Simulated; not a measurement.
**The substitutional impurity O_S in ZnS (F-43m) at charge −1**

Wanted: the geometry of O_S at charge −1 in ZnS (F-43m), and the states that it brings. We take a cell of 54 host atoms with 1 S taken out and 1 O put in.

Program: an electronic-structure code. Level of theory: plane-wave PAW DFT, r2SCAN; relaxation and single points of a defect supercell at fixed charge in a uniform background. Results are calculated unless marked as measured.

### 1. Set-up

The cell holds 54 atoms: 27 Zn, 26 S and 1 O. Its edges and angles: a = 11.435 Å, b = 11.435 Å, c = 11.435 Å, α = 60.0°, β = 60.0°, γ = 60.0°. It derives from ZnS (space group F-43m). Nearest the centre at fractional (0.250, 0.583, 0.583): O10 at 0.00 Å, Zn35 at 2.33 Å, Zn17 at 2.33 Å, Zn29 at 2.33 Å, Zn33 at 2.33 Å, S16 at 3.81 Å, S12 at 3.81 Å, S52 at 3.81 Å. The cell carries charge −1.

As a file:

```xyz
54
Lattice="0.0000 8.0855 8.0855 8.0855 0.0000 8.0855 8.0855 8.0855 0.0000" Properties=species:S:1:pos:R:3 pbc="T T T"
Zn    0.0000    0.0000    0.0000
S     4.0427    4.0427    4.0427
Zn    2.6952    2.6952    0.0000
S     6.7379    6.7379    4.0427
Zn    5.3903    5.3903    0.0000
S     9.4331    9.4331    4.0427
Zn    2.6952    0.0000    2.6952
S     6.7379    4.0427    6.7379
Zn    5.3903    2.6952    2.6952
O     9.4331    6.7379    6.7379
Zn    8.0855    5.3903    2.6952
S    12.1282    9.4331    6.7379
Zn    5.3903    0.0000    5.3903
S     9.4331    4.0427    9.4331
Zn    8.0855    2.6952    5.3903
S    12.1282    6.7379    9.4331
Zn   10.7806    5.3903    5.3903
S    14.8234    9.4331    9.4331
Zn    0.0000    2.6952    2.6952
S     4.0427    6.7379    6.7379
Zn    2.6952    5.3903    2.6952
S     6.7379    9.4331    6.7379
Zn    5.3903    8.0855    2.6952
S     9.4331   12.1282    6.7379
Zn    2.6952    2.6952    5.3903
S     6.7379    6.7379    9.4331
Zn    5.3903    5.3903    5.3903
S     9.4331    9.4331    9.4331
Zn    8.0855    8.0855    5.3903
S    12.1282   12.1282    9.4331
Zn    5.3903    2.6952    8.0855
S     9.4331    6.7379   12.1282
Zn    8.0855    5.3903    8.0855
S    12.1282    9.4331   12.1282
Zn   10.7806    8.0855    8.0855
S    14.8234   12.1282   12.1282
Zn    0.0000    5.3903    5.3903
S     4.0427    9.4331    9.4331
Zn    2.6952    8.0855    5.3903
S     6.7379   12.1282    9.4331
Zn    5.3903   10.7806    5.3903
S     9.4331   14.8234    9.4331
Zn    2.6952    5.3903    8.0855
S     6.7379    9.4331   12.1282
Zn    5.3903    8.0855    8.0855
S     9.4331   12.1282   12.1282
Zn    8.0855   10.7806    8.0855
S    12.1282   14.8234   12.1282
Zn    5.3903    5.3903   10.7806
S     9.4331    9.4331   14.8234
Zn    8.0855    8.0855   10.7806
S    12.1282   12.1282   14.8234
Zn   10.7806   10.7806   10.7806
S    14.8234   14.8234   14.8234
```

The host's dielectric constants go in as inputs: 6.09 for the electrons alone, 9.21 with the ions, computed on the host (DFPT, PBEsol, on the r2SCAN cell), and a cell off the functional's own equilibrium shifts the ionic part.

The cell's shortest repeat is 11.4 Å.

Spin is on, and the cell's moment is fixed at 1 μB.

### 2. Geometry, r2SCAN

Random displacements of about 0.05 Å break the site symmetry at the start, so that the relaxation can reach a distorted minimum if there is one. Forces are taken at one point at (¼, ¼, ¼). The cell holds 1 electron more than the neutral one, with a uniform background that keeps it neutral on the whole. The electron count is odd, so at least one spin is unpaired; this run locks the moment at 1 μB.

File qm1_M1.relax/input.yaml:

```yaml
crystal:
  lattice:
    - [0.0, 2.69516123, 2.69516123]
    - [2.69516123, 0.0, 2.69516123]
    - [2.69516123, 2.69516123, 0.0]
  atoms:
    - { symbol: Zn, position: [0.0, 0.0, 0.0] }
    - { symbol: S, position: [0.75, 0.75, 0.75] }
  supercell: [3, 3, 3]
  defects: [{ substitution: { at: 9, symbol: O } }]
total_charge: -1
basis:
  ecutwfc: 500
  xc_grid: 2
hamiltonian:
  xc: r2scan
  pseudopotentials: { kind: paw, paw: { folder: soft_1 } }
kpoints:
  mp_grid: { grid: [1, 1, 1], shift: [0.25, 0.25, 0.25] }
magnetization:
  spin_polarized: true
  initial_magnetization: 1
  spin_locking: { lock_magnetization: hard }
scf:
  occupations: { method: fixed }
  max_iter: 100
output:
  forces: true
  charged_corrections: { epsilon: 6.09, static_epsilon: 9.21 }
relax:
  f_tol: 0.02
  max_steps: 80
  random_displacement: { amplitude: 0.05, seed: 8239 }
checkpoint:
  write: "../qm1_M1.relax.run"
  compress: false
  write_wavefunctions: true
  write_every: 100000
```

The run is started by

```sh
$ dft run input.yaml --threads 4 --pin off --max-ram 15073MiB --backend cpu --events-out ev --progress --plain --runs-dir out
```

Numbers of over 12 decimals in the logs are rounded to 6 here.

The log of the run:

```text
[... repeated set-up lines and file paths are left out, and long positions are rounded to six places ...]
Warning: This run holds its total moment fixed (magnetization.spin_locking.lock_magnetization: hard) and mixes its density by anderson or broyden (scf.mixing.algorithm, typed or taken by auto). [...]
Engine: dft, aarch64-unknown-linux-gnu
Pseudopotentials: kind: paw
Pseudopotential: Zn, paw, valence charge 12, recommended cutoff 500 eV (meta_gga), soft_1/Zn.paw
Pseudopotential: S, paw, valence charge 6, recommended cutoff 500 eV (meta_gga), soft_1/S.paw
Pseudopotential: O, paw, valence charge 6, recommended cutoff 500 eV (meta_gga), soft_1/O.paw
Functional definition: r2SCAN
  parameter k0 = 0.174
  parameter k1 = 0.065
  parameter a1 = 4.9479
  exchange = r2scan_x(k0 = k0, k1 = k1, a1 = a1)
  correlation = r2scan_c
Crystal: 54 atoms, lattice volume = 1057.178 Å³
Basis set: ecut = 500 eV, 26813 PW (Γ), exchange–correlation on 180×180×180 points (8 copies of the dense FFT grid, shifted against one another)
Bands: 298, of which v1, the nominal top of the filled ones, is band 244 counted from 1 (243 counted from 0)
Symmetry: 1 space group operations
k-points: 1
Non-local potential: Zn, projectors of the file, l = 0: 2, l = 1: 2, l = 2: 3, l = 3: 1
Non-local potential: S, projectors of the file, l = 0: 2, l = 1: 2, l = 2: 1
Non-local potential: O, projectors of the file, l = 0: 2, l = 1: 2, l = 2: 1
PAW form: soft (Blöchl's): semilocal exchange-correlation on the pseudo side does not see the compensation charge
PAW frozen core: Zn, regenerated for the run's functional (the file was generated under x = pbe(κ = 0.804, μ = 0.219515), c = pbe(β = 0.066725))
PAW frozen core: S, regenerated for the run's functional (the file was generated under x = pbe(κ = 0.804, μ = 0.219515), c = pbe(β = 0.066725))
PAW frozen core: O, regenerated for the run's functional (the file was generated under x = pbe(κ = 0.804, μ = 0.219515), c = pbe(β = 0.066725))
PAW one-centre angular grid: Zn, 590 points (default); XC on 160 Gauss nodes
PAW one-centre angular grid: S, 302 points (default); XC on 160 Gauss nodes
PAW one-centre angular grid: O, 302 points (default); XC on 160 Gauss nodes
Initial density: superposition of atomic densities (chi_scale 0.1, normalization cell, long waves kept (reshape's long-wave potential 0.29 eV rms))
Starting moments: Σ|m| = 1 μB on 54 of 54 sites
Initial wavefunctions: pseudopotential atomic-orbital guess
Functional: x = r2scan, c = r2scan; τ floored in thin density (d = 2e-4 eV/Å³)
SCF iter   1: F=—  HF=-113953.307695 eV  |F-HF|=—  |Δ(HF+E_count)|=         —  Δρ=2.78e-2 (↑2.58e-2 ↓2.78e-2)  dr2=2.30e1  dr2_τ=1.59e-1  dr2_m=1.63e-2  M=1.000 μB ∫|m|=1.000 μB  β_m=1.20  ethr=3.10e-3  ⟨swp⟩=5.0  Hψ=2190  notcnv=0  defer=96
preconditioner: auto → Resta (q_TF=auto, 2.398 Å⁻¹)  ε∞=5.6  [insulator: Δε(μ)=0.754 eV  Ē_g=11.809 eV  n_scr=258 (ndim 8)  ℏωp=25.2 eV  f_vac=0.000  ε∞_Penn≈5.6]
spin=Collinear: Resta preconditioning applied to the charge; magnetization (m = ρ↑ − ρ↓) channel mixes plain (no charge-response kernel on spin).
SCF iter   2: F=—  HF=-113951.491692 eV  |F-HF|=—  |Δ(HF+E_count)|=    1.82e0  Δρ=1.45e-2 (↑1.45e-2 ↓1.44e-2)  dr2=6.46e0  dr2_τ=4.89e-2  dr2_m=4.27e-4  M=1.000 μB ∫|m|=1.030 μB  β_m=1.20  ethr=3.10e-3  ⟨swp⟩=2.0  Hψ=1149  notcnv=0  defer=99  κ⁻¹=1.0e0(r=1)
SCF iter   3: F=—  HF=-113951.380530 eV  |F-HF|=—  |Δ(HF+E_count)|=   1.11e-1  Δρ=9.03e-3 (↑8.93e-3 ↓9.03e-3)  dr2=2.75e0  dr2_τ=8.24e-3  dr2_m=1.93e-4  M=1.000 μB ∫|m|=1.046 μB  β_m=1.20  ethr=1.33e-3  ⟨swp⟩=2.0  Hψ=662  notcnv=0  defer=101  κ⁻¹=7.2e-2(r=2)
SCF iter   4: F=—  HF=-113951.382706 eV  |F-HF|=—  |Δ(HF+E_count)|=   2.18e-3  Δρ=2.63e-3 (↑2.60e-3 ↓2.63e-3)  dr2=2.41e-1  dr2_τ=1.04e-3  dr2_m=1.24e-4  M=1.000 μB ∫|m|=1.078 μB  β_m=1.20  ethr=5.64e-4  ⟨swp⟩=2.5  Hψ=992  notcnv=0  defer=105  κ⁻¹=7.8e-3(r=3)
SCF iter   5: F=—  HF=-113951.420600 eV  |F-HF|=—  |Δ(HF+E_count)|=   3.79e-2  Δρ=1.47e-3 (↑1.47e-3 ↓1.43e-3)  dr2=7.29e-2  dr2_τ=3.17e-4  dr2_m=3.20e-5  M=1.000 μB ∫|m|=1.083 μB  β_m=1.20  ethr=4.94e-5  ⟨swp⟩=3.0  Hψ=1143  notcnv=0  defer=105  κ⁻¹=1.7e-3(r=4)
SCF iter   6: F=—  HF=-113951.439244 eV  |F-HF|=—  |Δ(HF+E_count)|=   1.86e-2  Δρ=6.16e-4 (↑5.45e-4 ↓6.16e-4)  dr2=9.98e-3  dr2_τ=4.65e-5  dr2_m=4.63e-5  M=1.000 μB ∫|m|=1.083 μB  β_m=1.20  ethr=1.50e-5  ⟨swp⟩=3.0  Hψ=982  notcnv=0  defer=105  κ⁻¹=4.3e-4(r=5)
SCF iter   7: F=—  HF=-113951.441015 eV  |F-HF|=—  |Δ(HF+E_count)|=   1.77e-3  Δρ=2.94e-4 (↑2.94e-4 ↓2.79e-4)  dr2=2.43e-3  dr2_τ=1.54e-5  dr2_m=4.31e-6  M=1.000 μB ∫|m|=1.082 μB  β_m=1.20  ethr=2.05e-6  ⟨swp⟩=2.0  Hψ=808  notcnv=0  defer=105  κ⁻¹=3.3e-5(r=6)
SCF iter   8: F=—  HF=-113951.441407 eV  |F-HF|=—  |Δ(HF+E_count)|=   3.92e-4  Δρ=1.58e-4 (↑1.44e-4 ↓1.58e-4)  dr2=6.57e-4  dr2_τ=3.12e-6  dr2_m=1.35e-5  M=1.000 μB ∫|m|=1.082 μB  β_m=1.20  ethr=4.99e-7  ⟨swp⟩=2.5  Hψ=933  notcnv=0  defer=105  κ⁻¹=2.6e-5(r=7)
SCF iter   9: F=—  HF=-113951.441966 eV  |F-HF|=—  |Δ(HF+E_count)|=   5.59e-4  Δρ=7.56e-5 (↑7.31e-5 ↓7.56e-5)  dr2=1.45e-4  dr2_τ=9.57e-7  dr2_m=3.88e-7  M=1.000 μB ∫|m|=1.081 μB  β_m=1.20  ethr=1.35e-7  ⟨swp⟩=2.0  Hψ=957  notcnv=0  defer=105  κ⁻¹=8.5e-7(r=8)
SCF iter  10: F=—  HF=-113951.441951 eV  |F-HF|=—  |Δ(HF+E_count)|=   1.52e-5  Δρ=5.67e-5 (↑5.67e-5 ↓5.60e-5)  dr2=8.03e-5  dr2_τ=3.07e-7  dr2_m=4.67e-8  M=1.000 μB ∫|m|=1.081 μB  β_m=1.20  ethr=2.98e-8  ⟨swp⟩=1.5  Hψ=501  notcnv=0  defer=105  κ⁻¹=1.6e-6(r=8)
SCF iter  11: F=-113951.441914 eV  HF=-113951.441913 eV  |F-HF|=5.95e-7  |Δ(HF+E_count)|=   3.75e-5  Δρ=1.03e-5 (↑9.86e-6 ↓1.03e-5)  dr2=2.52e-6  dr2_τ=2.22e-8  dr2_m=3.94e-8  M=1.000 μB ∫|m|=1.081 μB  ethr=2.05e-9  ⟨swp⟩=2.0  Hψ=2077  notcnv=0
SCF 1 converged in 11 iterations: F = -113951.441914 eV  dr2 = 2.52e-6
  greatest PAW one-centre occupation: 0.986 electrons in one spin orbital (limit 2), on the Zn atom at site 34 (counted from 0), in its partial waves of l = 2
relax step   1: F+E_penalty+E_count = -113951.44191377 eV  Δ(F+E_penalty+E_count) = +0.000e0 eV  max|allowed force component| = 1.495e0 eV/Å  Δτ_max = 0.0000 Å  (11 SCF iters, dr2 threshold 1.00e-5 eV, accepted)
[... the SCF cycles and remarks between the steps are left out from here to the last step ...]
relax step   2: F+E_penalty+E_count = -113952.85476592 eV  Δ(F+E_penalty+E_count) = -1.413e0 eV  max|allowed force component| = 9.243e-1 eV/Å  Δτ_max = 0.1963 Å  (8 SCF iters, dr2 threshold 1.00e-4 eV, accepted)
[...]
SCF iter   2: F=—  HF=-113953.355182 eV  |F-HF|=—  |Δ(HF+E_count)|=   9.42e-4  Δρ=7.21e-5 (↑7.21e-5 ↓7.02e-5)  dr2=1.08e-4  dr2_τ=6.11e-7  dr2_m=7.43e-8  M=1.000 μB ∫|m|=1.095 μB  β_m=1.20  ethr=6.39e-8  ⟨swp⟩=2.5  Hψ=1140  notcnv=0  defer=105  κ⁻¹=1.0e0(r=1)
SCF iter   3: F=—  HF=-113953.355169 eV  |F-HF|=—  |Δ(HF+E_count)|=   1.29e-5  Δρ=4.70e-5 (↑4.59e-5 ↓4.70e-5)  dr2=4.86e-5  dr2_τ=1.82e-7  dr2_m=2.25e-8  M=1.000 μB ∫|m|=1.095 μB  β_m=1.20  ethr=2.21e-8  ⟨swp⟩=1.5  Hψ=497  notcnv=0  defer=100  κ⁻¹=3.0e-2(r=2)
SCF iter   4: F=—  HF=-113953.355833 eV  |F-HF|=—  |Δ(HF+E_count)|=   6.64e-4  Δρ=7.92e-6 (↑7.68e-6 ↓7.92e-6)  dr2=3.26e-6  dr2_τ=9.62e-9  dr2_m=3.07e-8  M=1.000 μB ∫|m|=1.095 μB  β_m=1.20  ethr=9.98e-9  ⟨swp⟩=2.5  Hψ=983  notcnv=0  defer=100  κ⁻¹=1.3e-3(r=3)
SCF iter   5: F=—  HF=-113953.355834 eV  |F-HF|=—  |Δ(HF+E_count)|=   5.17e-7  Δρ=5.67e-6 (↑5.67e-6 ↓5.51e-6)  dr2=1.84e-6  dr2_τ=3.73e-9  dr2_m=3.83e-9  M=1.000 μB ∫|m|=1.095 μB  β_m=1.20  ethr=6.69e-10  ⟨swp⟩=1.5  Hψ=497  notcnv=0  defer=100  κ⁻¹=6.4e-4(r=4)
SCF iter   6: F=—  HF=-113953.355834 eV  |F-HF|=—  |Δ(HF+E_count)|=   2.70e-7  Δρ=1.76e-6 (↑1.59e-6 ↓1.76e-6)  dr2=1.47e-7  dr2_τ=1.03e-9  dr2_m=3.40e-9  M=1.000 μB ∫|m|=1.095 μB  β_m=1.20  ethr=3.78e-10  ⟨swp⟩=2.0  Hψ=983  notcnv=0  defer=100  κ⁻¹=1.4e-4(r=5)
SCF iter   7: F=-113953.355834 eV  HF=-113953.355834 eV  |F-HF|=2.09e-8  |Δ(HF+E_count)|=   2.15e-8  Δρ=1.08e-6 (↑1.08e-6 ↓1.03e-6)  dr2=4.84e-8  dr2_τ=2.12e-10  dr2_m=2.38e-10  M=1.000 μB ∫|m|=1.095 μB  ethr=2.05e-11  ⟨swp⟩=4.0  Hψ=1862  notcnv=0
SCF 6 converged in 7 iterations: F = -113953.355834 eV  dr2 = 4.84e-8
relax step   6: F+E_penalty+E_count = -113953.35583426 eV  Δ(F+E_penalty+E_count) = -7.400e-4 eV  max|allowed force component| = 4.068e-3 eV/Å  Δτ_max = 0.0030 Å  (7 SCF iters, accepted)
NSCF: frozen V_eff on 1 k-points
the band table was solved once a step of the walk had ended and its energy, with any forces and stress, was formed, with the checks that follow a solve (2669 applications of the Hamiltonian). They found nothing against the state; [...]
iter 1 solved again at ethr=9.94e-12 eV; its pass at ethr=3.10e-3 eV (dr2=4.84e-8 eV) is discarded
SCF iter   1: F=—  HF=-113953.355834 eV  |F-HF|=—  |Δ(HF+E_count)|=         —  Δρ=1.08e-6 (↑1.08e-6 ↓1.03e-6)  dr2=4.84e-8  dr2_τ=2.11e-10  dr2_m=2.38e-10  M=1.000 μB ∫|m|=1.095 μB  β_m=1.20  ethr=9.94e-12  ⟨swp⟩=1.0  Hψ=1656  notcnv=0
SCF iter   2: F=-113953.355834 eV  HF=-113953.355834 eV  |F-HF|=1.37e-8  |Δ(HF+E_count)|=   1.55e-8  Δρ=7.79e-7 (↑7.76e-7 ↓7.79e-7)  dr2=2.81e-8  dr2_τ=1.13e-10  dr2_m=7.59e-12  M=1.000 μB ∫|m|=1.095 μB  ethr=9.94e-12  ⟨swp⟩=2.0  Hψ=1091  notcnv=0
SCF 7 converged in 2 iterations: F = -113953.355834 eV  dr2 = 2.81e-8
NSCF: frozen V_eff on 1 k-points
the band table was solved once a step of the walk had ended and its energy, with any forces and stress, was formed, with the checks that follow a solve (1835 applications of the Hamiltonian). They found nothing against the state; [...]
SCF converged after 2 iterations
Stability not checked: this state was not tested for a lower state beside it, because the mixer in use, unlike msr1, does not test its closes by its own steps (another_mixer; see scf.mixing.algorithm and scf.lower_state_search)
Magnetization: 1.0000 μB (244.0000 up, 243.0000 down)
Absolute magnetization: 1.1111 μB (∫|ρ↑−ρ↓|, with the PAW one-centre terms)
Spin contamination: 0.0012 ħ² per cell (⟨S²⟩ above its minimum at these occupations)
Per-site moments (μB) at R_I (Å): [(0.000352304, 0.960729), (0.00426505, 0.963004), (0.00106842, 0.961825), [... 51 left out ...]
Free energy (F): -113953.355834 eV
Harris-Foulkes:  -113953.355834 eV  (|F-HF|=1.37e-8)
Internal energy: -113953.355834 eV  (E = F + TS)
E sigma→0 (E₀):  -113953.355834 eV
Fermi energy:    7.916697 (↑ 7.916697, ↓ 5.408550) eV
--- Per-component energies (eV) ---
  E_band       = -82.804663
  E_kinetic    = 6871.181850
  E_local      = -61871.192273  (includes V_loc(G=0)·N_el)
  E_nonlocal   = 23272.092599
  E_hartree    = 23684.175786
  E_xc         = -4147.599043
  E_vxc        = -3811.512232  (∫ρ·V_xc dr)
  E_paw        = -67954.680473  (= ΣΔE_a)
  E_vpaw       = -12098.342117  (= ΣTr[D̂ρ^β])
  E_aug_tail   = 0.002144  (compensation charges beyond the density's cutoff)
  E_vtau       = 186.614572  (kinetic-family band-sum trace: ∫τ·v_τ [+ j·A + Jᵃ·Aᵃ] dr)
  E_ewald      = -33799.519893
  E_core_change = -7.816531  (= ΣΔE_core)
  E_smearing   = -0.000000  (= −TS)
  E_closure    = 0.000000  (closes the sum)
  E_deformation_potential = -11.789910  (in the stress; not in F)
  Σ components = -113953.355834   (vs F -113953.355834, Δ=0.00e0)
--- Forces (eV/Å), atoms counted from 1 ---
  atom   1  Zn    -0.00040411     0.00002176    -0.00041219
  atom   2  S      0.00154129     0.00012806     0.00029228
  [... 7 atoms left out ...]
  atom  10  O      0.00043099     0.00400081     0.00409719
  [... 1 atom left out ...]
  atom  12  S     -0.00051456     0.00040135    -0.00080107
  [... 3 atoms left out ...]
  atom  16  S      0.00038156    -0.00139680     0.00001608
  atom  17  Zn    -0.00245569     0.00040959     0.00055748
  [... 10 atoms left out ...]
  atom  28  S     -0.00114098     0.00045933     0.00023657
  atom  29  Zn    -0.00056141    -0.00181029    -0.00240833
  [... 3 atoms left out ...]
  atom  33  Zn    -0.00049642    -0.00201246    -0.00255984
  [... 1 atom left out ...]
  atom  35  Zn     0.00195941     0.00027046     0.00001747
  [... 12 atoms left out ...]
  atom  48  S      0.00035990     0.00021752     0.00045826
  [... 3 atoms left out ...]
  atom  52  S      0.00020311     0.00014923     0.00006091
  [... 2 atoms left out ...]
  max |Σ_I F_I| component: 1.26e-3 eV/Å
--- Charged-cell corrections in eV (Makov–Payne, q = -1.000 e, ε = 9.210) ---
  F (periodic)     = -113953.355834  (uncorrected; the corrections below are reported, never added to it)
  E_corr1          = +0.221642  (monopole, q²α_M/2εL)
  F Makov-Payne    = -113953.134192  (F + E_corr1; no measured alignment; for a localised charge, not one spread in a band: unchecked)
  no potential alignment in this run, which stands beside a crystal: run the host's input off dft write-host-input, and read the two finished runs by dft place-levels (neither reads a slab, a wire or a sheet, whose cell leaves a vacuum)
--- Band table (eV) ---
  k-point 0 ↑: bands = ["-13.1685", "-8.1026", "-7.7244", "-7.5335", [... 290 left out ...] "12.7856", "12.8082", "12.8084", "12.9172"]
  k-point 0 ↓: bands = ["-13.0780", "-8.0905", "-7.7119", "-7.5239", [... 290 left out ...] "12.8081", "12.8443", "12.8445", "12.9357"]
--- Relaxed structure (6 steps of the walk, 6 accepted, 0 SCFs on fresh bases) ---
  F+E_penalty+E_count = -113953.35583426 eV   max|allowed force component| = 4.068e-3 eV/Å
  atoms:
    - { symbol: Zn, position: [0.000128, -0.000320, -0.000235] }
    - { symbol: S, position: [0.250695, 0.250148, 0.250220] }
    [... 7 atoms left out ...]
    - { symbol: O, position: [0.250423, 0.583638, 0.583712] }
    [... 1 atom left out ...]
    - { symbol: S, position: [0.251002, 0.584018, 0.912093] }
    [... 3 atoms left out ...]
    - { symbol: S, position: [0.251011, 0.912009, 0.584088] }
    - { symbol: Zn, position: [0.032634, 0.656018, 0.656112] }
    [... 10 atoms left out ...]
    - { symbol: S, position: [0.578992, 0.584015, 0.584081] }
    - { symbol: Zn, position: [0.322961, 0.365845, 0.656049] }
    [... 3 atoms left out ...]
    - { symbol: Zn, position: [0.322972, 0.655984, 0.365912] }
    [... 1 atom left out ...]
    - { symbol: Zn, position: [0.322640, 0.655646, 0.655719] }
    [... 12 atoms left out ...]
    - { symbol: S, position: [0.920365, 0.584049, 0.911858] }
    [... 3 atoms left out ...]
    - { symbol: S, position: [0.920364, 0.911766, 0.584145] }
    [... 2 atoms left out ...]
```

Wall time 5.7 min (4 threads of Arm Neoverse V2, shared host); peak memory 4.9 GiB.

The steps of the relaxation:

| step | energy less that of the first step (eV) | largest force component (eV/Å) |
| --- | --- | --- |
| 1 | 0.0000 | 1.4949 |
| 2 | -1.4129 | 0.9243 |
| 3 | -1.9073 | 0.1028 |
| 4 | -1.9125 | 0.0416 |
| 5 | -1.9132 | 0.0216 |
| 6 | -1.9139 | 0.0041 |

The atoms that moved most (Å, from the sites as typed, ahead of the random displacement, the mean shift of all atoms taken out):

| atom | dx | dy | dz | length |
| --- | --- | --- | --- | --- |
| Zn35 | -0.177 | -0.177 | -0.177 | 0.307 |
| Zn29 | 0.177 | -0.172 | 0.177 | 0.304 |
| Zn33 | 0.177 | 0.177 | -0.172 | 0.304 |
| Zn17 | -0.171 | 0.176 | 0.176 | 0.302 |
| S8 | 0.039 | 0.039 | 0.019 | 0.058 |
| S4 | 0.039 | 0.019 | 0.039 | 0.058 |
| S46 | 0.019 | 0.039 | 0.038 | 0.058 |
| S22 | 0.035 | -0.033 | -0.011 | 0.049 |

The largest force component ends at 0.0041 eV/Å, within the tolerance of 0.02 eV/Å. The energy fell by 1.91 eV, counted from the randomly displaced start.

Neighbours of O10 at the end:

| atom | distance (Å) |
| --- | --- |
| Zn35 | 2.019 |
| Zn17 | 2.033 |
| Zn29 | 2.033 |
| Zn33 | 2.033 |
| S16 | 3.760 |
| S12 | 3.760 |
| S28 | 3.761 |
| S52 | 3.763 |
| S48 | 3.763 |
| S46 | 3.763 |
| S14 | 3.764 |
| S8 | 3.764 |
| S4 | 3.764 |
| S6 | 3.764 |
| S26 | 3.765 |
| S22 | 3.765 |

(Part 1 of 2 ends here.)

[Logs are printed without paths, hosts, clocks, repeated set-up lines and the standing remarks that a program may print on its own settings, such as how far it seeks lower states.]

[Hosts, paths, dates, database ids (printed as entryN), source tags and the programs' standing remarks are cut or masked in the printed files.]

[A defect's name tells the site on which it was built; relaxed atoms can leave that site.]

[For some hosts the program warned that the k-mesh of the response run may be too coarse for force constants and the static dielectric constant; such warnings are not shown here.]
